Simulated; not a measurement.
# Effective band structure of Li3Sb with a Sb vacancy, part 3 of 3

How much of the parent's band structure survives the defect in Li3Sb with a Sb vacancy? Spin–orbit coupling is left out of the bands throughout.

DFT, LDA, plane-wave PAW, default files, scalar-relativistic.

So far, gap on the path (eV): step 2 (the host crystal) 0.724.

## 5. Other settings

This step: DFT, LDA, plane-wave PAW, default files, scalar-relativistic; changed: scf.occupations.method = "methfessel_paxton", scf.occupations.width = 0.01, basis.ecutwfc = "500 eV".

Some settings are changed to see whether the read-outs move.

input.yaml reads:

```yaml
crystal:
  lattice:
    - [6.573, 0.0, 0.0]
    - [0.0, 6.573, 0.0]
    - [0.0, 0.0, 6.573]
  atoms:
    - { symbol: Sb, position: [0.5, 0.5, 0.0] }
    - { symbol: Sb, position: [0.5, 0.0, 0.5] }
    - { symbol: Sb, position: [0.0, 0.5, 0.5] }
    - { symbol: Li, position: [0.5, 0.5, 0.5] }
    - { symbol: Li, position: [0.0, 0.0, 0.5] }
    - { symbol: Li, position: [0.0, 0.5, 0.0] }
    - { symbol: Li, position: [0.5, 0.0, 0.0] }
    - { symbol: Li, position: [0.7433974852, 0.7433974852, 0.7433974852] }
    - { symbol: Li, position: [0.2566025148, 0.2566025148, 0.7433974852] }
    - { symbol: Li, position: [0.2566025148, 0.7433974852, 0.2566025148] }
    - { symbol: Li, position: [0.7433974852, 0.2566025148, 0.2566025148] }
    - { symbol: Li, position: [0.2566025148, 0.2566025148, 0.2566025148] }
    - { symbol: Li, position: [0.7433974852, 0.7433974852, 0.2566025148] }
    - { symbol: Li, position: [0.7433974852, 0.2566025148, 0.7433974852] }
    - { symbol: Li, position: [0.2566025148, 0.7433974852, 0.7433974852] }
kpoints:
  mp_grid: { grid: [4, 4, 4] }
scf:
  occupations: { method: methfessel_paxton, width: 0.01 }
  n_extra_bands: 17
hamiltonian:
  xc: lda
  pseudopotentials: { kind: paw }
output:
  forces: true
  stress: true
  eigenstates:
    kpoints:
      - [0.0, 0.0, 0.0]
      - [0.0, 0.25, 0.0]
      - [0.0, 0.5, 0.0]
      - [0.0, -0.25, 0.0]
      - [0.125, 0.0, 0.125]
      - [0.25, 0.0, 0.25]
      # [... 10 more points ...]
      - [0.5, 0.0, 0.0]
      - [0.25, 0.0, 0.0]
    e_range: [-9.0, 4.0]
    unfold: { supercell_matrix: [[-1, 1, 1], [1, -1, 1], [1, 1, -1]] }
basis:
  ecutwfc: "500 eV"
```

Started as:

```console
> dft run input.yaml --threads 2 --pin off --max-ram 6144MiB --backend cpu --events-out ev --progress --plain --runs-dir out
```

Numbers of over 12 decimals in the logs are rounded to 6 here.

Output:

```text
[...]
Crystal: 15 atoms, lattice volume = 283.982 Å³
Basis set: ecut = 500 eV, 7123 PW (Γ)
Bands: 58, of which v1, the nominal top of the filled ones, is band 41 counted from 1 (40 counted from 0)
Symmetry: 48 space group operations
[...]
k-points: 10 of 64
[...]
SCF iter   1: F=—  HF=-21434.566975 eV  |F-HF|=—  |Δ(HF+E_count)|=         —  Δρ=7.18e-3  dr2=4.01e-1  ethr=1.77e-3  ⟨swp⟩=8.9  Hψ=2943  notcnv=0  defer=23
[...]
SCF iter   8: F=-21434.409147 eV  HF=-21434.409147 eV  |F-HF|=3.57e-10  |Δ(HF+E_count)|=  9.68e-10  S|Δr|=    0.00e0  Δρ=8.73e-7  dr2=3.33e-9  ethr=1.23e-10  ⟨swp⟩=13.4  Hψ=3080  notcnv=0
SCF 1 converged in 8 iterations: F = -21434.409147 eV  dr2 = 3.33e-9
[...]
SCF converged after 8 iterations
Stability not checked: this state was not tested for a lower state beside it, because cold or Methfessel-Paxton smearing, or corrected tetrahedra, fill the levels in a way that the test cannot read (fill_not_monotonic; see scf.lower_state_search)
Free energy (F): -21434.409147 eV
[...]
Internal energy: -21434.408881 eV  (E = F + TS)
E sigma→0 (E₀):  -21434.409080 eV
Entropy (-TS):   -0.000265 eV (-0.018 meV/atom)
Fermi energy:    5.022609 eV
[...]
--- Forces (eV/Å), atoms counted from 1 ---
  atom   1  Sb     0.00000000    -0.00000000     0.00000000
  atom   2  Sb    -0.00000000    -0.00000000     0.00000000
  atom   3  Sb     0.00000000     0.00000000    -0.00000000
  atom   4  Li     0.00000000     0.00000000    -0.00000000
  atom   5  Li     0.00000000     0.00000000     0.00000000
  atom   6  Li     0.00000000     0.00000000     0.00000000
  atom   7  Li     0.00000000    -0.00000000     0.00000000
  atom   8  Li     0.03150156     0.03150156     0.03150156
  atom   9  Li    -0.03150156    -0.03150156     0.03150156
  atom  10  Li    -0.03150156     0.03150156    -0.03150156
  atom  11  Li     0.03150156    -0.03150156    -0.03150156
  atom  12  Li    -0.03150156    -0.03150156    -0.03150156
  atom  13  Li     0.03150156     0.03150156    -0.03150156
  atom  14  Li     0.03150156    -0.03150156     0.03150156
  atom  15  Li    -0.03150156     0.03150156     0.03150156
  max |Σ_I F_I| component: 3.47e-17 eV/Å
--- Stress (GPa, compression-positive) ---
       -2.135944      -0.000000       0.000000
       -0.000000      -2.135944       0.000000
        0.000000       0.000000      -2.135944
  P = ⅓ Tr σ = -2.1359 GPa (-21.359 kbar)
--- Band table (eV; the first three rows and the last of 10) ---
  k-point 0: bands = [... 37 lower, 2.7025, 2.7025, 2.8344, 5.0044, 5.0044, 5.0763, 6.5517, 6.5517, ... 13 higher]
  k-point 1: bands = [... 37 lower, 2.5507, 2.5507, 3.3281, 5.0218, 5.6259, 5.8063, 5.8063, 5.8910, ... 13 higher]
  k-point 2: bands = [... 37 lower, 2.4316, 2.4316, 4.3132, 4.4453, 5.4248, 5.4248, 5.7547, 6.8044, ... 13 higher]
  k-point 9: bands = [... 37 lower, 3.1917, 3.1917, 3.1917, 6.0199, 6.0199, 6.0199, 6.0888, 6.0888, ... 13 higher]
```

Wall time 17 s (2 threads of Arm Neoverse V1, shared host); peak memory 0.64 GiB.

Numbers from this step:

```yaml
free_energy: -21434.4091 eV
energy_at_zero_smearing: -21434.4091 eV
fermi_energy: 5.023 eV
pressure: -2.136 GPa
```

A(k,E), total over k along the path and E. Zero: Fermi level.

Ten even steps from '0' (0.0 eV⁻¹) to '9' (4.9 eV⁻¹), each cell a mean:
```
0320003322306200030110
3521110023533110200201
1100020003314603002010
9121200001190043341102
0301000011003255300010
0241012211402200100120
1001210011010000010002
0010000000000000000100
0000000001000100000000
0000000000000033100000
5211211111253321320002
0210000001202000012010
0022230031000000011432
0002125510000110024331
0000100010000022211001
0000000000000000000000
0000000000000000000000
0000000000000000000000
0000000000000000000000
0000000000000000000000
0000000000000000000000
0000000000000000000000
```
Columns: k along the path (Å⁻¹) from 0 to 4.29 (not evenly spaced); rows upwards: E (eV) from -8.7 to 3.59.

Peaks of A(k,E) at the labelled points: for each region the eleven nearest the zero at most, each over 6 % of that point's highest, less those above the energy where the solved bands run out; weight and spread sum the levels within three half widths or 0.3 eV, so near peaks share levels. Peaks of the spectral function, the first 40 of 54 rows:

```
point  weight on  E (eV)  A (1/eV)  weight near the peak  rms spread of levels (eV)
    Γ      total   -2.32     8.172                 1.481                      0.048
    Γ      total    0.06      2.98                 0.481                      0.012
    Γ      total    1.52     9.539                 3.215                       0.14
    Γ      total     1.8     10.99                 3.215                       0.14
    Γ      total    2.62      7.93                 1.232                          0
    X      total   -4.24     6.318                 0.994                          0
    X      total    -3.3     6.345                     1                          0
    X      total   -2.32     3.936                  0.84                      0.061
    X      total    -2.2     2.122                  0.84                      0.061
    X      total   -0.02     4.576                  0.84                      0.029
    X      total    1.52     3.194                 0.928                      0.139
    X      total     1.8      2.75                 0.928                      0.139
    X      total    2.62     3.773                 0.589                          0
    U      total    -3.7     1.945                 0.998                      0.068
    U      total   -3.04     0.885                 0.165                      0.057
    U      total   -2.68     0.489                 0.064                          0
    U      total   -2.28     2.991                 0.466                          0
    U      total   -1.36     1.502                 0.237                          0
    U      total       0     1.159                 0.178                          0
    U      total    0.42     0.948                 0.195                      0.084
    U      total    0.76     4.619                 0.844                      0.065
    U      total     1.6     1.047                 0.161                          0
    U      total    2.58       0.6                 0.106                      0.057
    U      total    3.48     5.702                 1.001                      0.053
    K      total    -3.7     1.945                 0.998                      0.068
    K      total   -3.04     0.885                 0.165                      0.057
    K      total   -2.68     0.489                 0.064                          0
    K      total   -2.28     2.991                 0.466                          0
    K      total   -1.36     1.502                 0.237                          0
    K      total       0     1.159                 0.178                          0
    K      total    0.42     0.948                 0.195                      0.084
    K      total    0.76     4.619                 0.844                      0.065
    K      total     1.6     1.047                 0.161                          0
    K      total    2.58       0.6                 0.106                      0.057
    K      total    3.48     5.702                 1.001                      0.053
    L      total   -5.02      1.61                  0.25                          0
    L      total    -4.4     4.744                  0.75                          0
    L      total      -2     5.157                   1.5                      0.085
    L      total   -1.84     5.052                   1.5                      0.085
    L      total    1.02       6.6                   1.5                      0.034
```

Levels are drawn here with a half width of 0.05 eV, so heights of A(k,E) don't compare between steps with other widths.

The free energy moves by 1.3 meV an atom against the base run.

## 6. Results

* least gap of the main run, on its meshes and path: under 0.05 eV or none
* weight of the stored levels near the edges (6 eV each way at most) held by levels of under half a state: 47 %, in 11.7 levels a point
* strongest listed peak within 13 eV of the zero, at 1486.7 eV: 9.8 eV binding, mostly Sb 5s
* strongest listed peak within 13 eV of the zero, at 21.2 eV: 2.5 eV binding, mostly Sb 5p

**Reading.** In Li3Sb with a Sb vacancy, 25 % of the unfolded weight of the stored levels near the edges (6 eV each way at most) lies in levels of weight 0.8 or more, which follow one band of the small cell, and 47 % in levels under 0.5; close or degenerate levels can share a band's weight without a visible splitting, and the cell has no clear gap on its mesh. At 21.2 eV the valence spectrum has its highest listed peaks within 10.8 eV at 2.5 eV (Sb 5p), 3.4 eV (Sb 5p) and 4.2 eV (Sb 5p). At 1486.7 eV the valence spectrum has its highest listed peaks within 13 eV at 2.5 eV (Sb 5p), 3.4 eV (Sb 5p), 4.2 eV (Sb 5p) and 9.8 eV (Sb 5s), and the deeper Sb 4d line at 29.1 eV is higher still (without the spin–orbit splitting that a measurement shows). The shell named is the one with most of the intensity, cross sections included, not always the one with most states there. In the main run, from 1486.7 eV towards hard X-rays the Sb 5s share grows by 14 points, as its cross section falls more slowly with photon energy than those of the shells it gains on. Semilocal functionals put filled localised shells such as Sb 4d too near the top of the filled states. Spin–orbit coupling is left out, which matters for the heavy atoms here. Point labels of the unfolded spectra are those of the small cell's ideal zone; band tables of other cells use their own zones, and a strained cell shifts the points a little. One cell of 15 atoms and one direction of each star were sampled; over many such cells the split levels would merge into broadened bands.

[Logs are printed without paths, hosts, clocks, repeated set-up lines and the standing remarks that a program may print on its own settings, such as how far it seeks lower states.]

[Hosts, paths, dates, database ids (printed as entryN), source tags and the programs' standing remarks are cut or masked in the printed files.]

[Maps of the electrostatic potential energy from the program leave out the sawtooth potential of an applied field or a dipole correction, so their vacuum need not be flat; work functions include it.]
